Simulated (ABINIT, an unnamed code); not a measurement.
SrTiO3 (Tausonite), treated twice.

It takes space group Pm-3m (No. 221, cubic). Conventional cell: a = 3.905 Å, b = 3.905 Å, c = 3.905 Å, α = 90.00°, β = 90.00°, γ = 90.00°. Nearest to Sr lie 12 O at 2.76 Å. Nearest to Ti lie 6 O at 1.95 Å. O has 2 Ti at 1.95 Å and 4 Sr at 2.76 Å nearest. Farther neighbours and most contacts between anions are not listed.

```
Sr Ti O
1.0
     3.90528    0.00000    0.00000
     0.00000    3.90528    0.00000
     0.00000    0.00000    3.90528
Sr Ti O
1 1 3
Cartesian
  1.9526 1.9526 1.9526
  0.0000 0.0000 0.0000
  1.9526 0.0000 0.0000
  0.0000 1.9526 0.0000
  0.0000 0.0000 1.9526
```

The cell and positions come from the Crystallography Open Database and are kept as given unless a step says otherwise.

The first (ABINIT, G0W0 on PBE, norm-conserving files, 4×4×4 mesh, 238 bands, screening to 212.2 eV, Godby-Needs plasmon pole) moved the gap on the mesh from 1.91 eV to 3.48 eV.

What gap does the second give (unnamed code, G0W0 on PBE, norm-conserving files, 4×4×4 mesh, 238 bands, screening to 212.25 eV, Godby-Needs plasmon pole)?

3.46 eV, that is −0.02 eV from the first. The unnamed code solves the quasiparticle equation, where the first program linearises it; linearised, the unnamed code gives 3.472 eV. The starting gaps are 1.908 eV and 1.890 eV, so the corrections differ by −0.001 eV. No run here separates the causes.

In the G0W0 run levels were corrected at 2 k points alone, so a gap called «on the mesh» is the least over those, and an edge elsewhere would be missed.

The 4×4×4 mesh is coarse for this cell (its supercell is 16 Å along the shortest edge). The RPA ε∞ on it, from the PBE start, is 6.43; such meshes misread the long-range screening, most where the gap is narrow.

Measured cost of this study's runs, whether or not they are used above (PBE, SrTiO3, 5 atoms), on shared hosts:

| program | run | k-mesh | cutoff | bands | empty bands | screening cutoff | frequencies | hardware | wall time |
| --- | --- | --- | --- | --- | --- | --- | --- | --- | --- |
| unnamed code | G0W0 | 4×4×4 | 1034 eV | – | 218 | 212.2 eV | plasmon pole | 8 threads of Arm Neoverse N1 | 32 s |

Each time is that of one step. Some steps read the files of earlier runs, which need not all be listed here.

[Paths, hosts, dates, memory and timing lines, banners, echoed tables and standing remarks are left out of the program output.]

[Logs are printed without paths, hosts, clocks, repeated set-up lines and the standing remarks that a program may print on its own settings, such as how far it seeks lower states.]

[Runs of the session that timed out or met a known fault of the program may be left out.]

[Hosts, paths, dates, database ids (printed as entryN), source tags and the programs' standing remarks are cut or masked in the printed files.]

[G0W0 gaps are taken among the corrected bands and points alone; a level outside them can change the order at an edge.]

[Where the unnamed code stands beside ABINIT at settings called matched, ABINIT's density can come from a denser mesh and the files from another edition; pairs whose starting gaps differed by over 0.03 eV were left out, so agreement reads better than it is.]
